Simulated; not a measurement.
Two G0W0 runs on ZrSiO4 (I4_1/a).

```
Zr Si O
1.0
    -2.36700    2.36700    5.25500
     2.36700   -2.36700    5.25500
     2.36700    2.36700   -5.25500
Zr Si O
2 2 8
Direct
  0.50000 0.50000 0.00000
  0.25000 0.75000 0.50000
  0.00000 0.00000 0.00000
  0.75000 0.25000 0.50000
  0.23611 0.33727 0.41808
  0.08727 0.16919 0.60117
  0.91919 0.81803 0.58192
  0.56803 0.48611 0.39883
  0.51389 0.91273 0.08192
  0.66273 0.08081 0.89883
  0.83081 0.43197 0.91808
  0.18197 0.76389 0.10117
```

Geometry: measured cell, ions relaxed with LDA. The runs that relaxed it are not among those shown.

The first (start LDA, 4×4×4 mesh, 106 empty bands, screening to 54 eV, PAW set soft_1 files; 1 × NVIDIA H100 80GB HBM3 (shared by 6 runs) with 3 threads of AMD EPYC 7R13 (Zen 3), shared host) gave, on its mesh: starting gap 4.23 eV, G0W0 gap 6.40 eV, RPA ε∞ (mean) 4.53, 31 s.

Q: The second changes empty bands from 106 to 300 and screening cutoff (eV) from 54 to 108. What does it give?

It gave: starting gap 4.23 eV, G0W0 gap 6.26 eV, RPA ε∞ (mean) 4.46, 36 s. The G0W0 gap moves by −0.14 eV, +0.00 eV from the start and −0.14 eV from the correction. Σc changes by −0.27 eV at the valence top and −0.40 eV at the conduction bottom, and Σx − Vxc between them by +0.00 eV.

Limits: not at the basis limit; no spin-orbit coupling.

[Paths, hosts, dates, memory and timing lines, banners, echoed tables and standing remarks are left out of the program output.]

[Logs are printed without paths, hosts, clocks, repeated set-up lines and the standing remarks that a program may print on its own settings, such as how far it seeks lower states.]

[Runs of the session that timed out or met a known fault of the program may be left out.]

[Cells called generated may have been cut or substituted from an entry of the Crystallography Open Database or the Materials Project.]

[Hosts, paths, dates, database ids (printed as entryN), source tags and the programs' standing remarks are cut or masked in the printed files.]
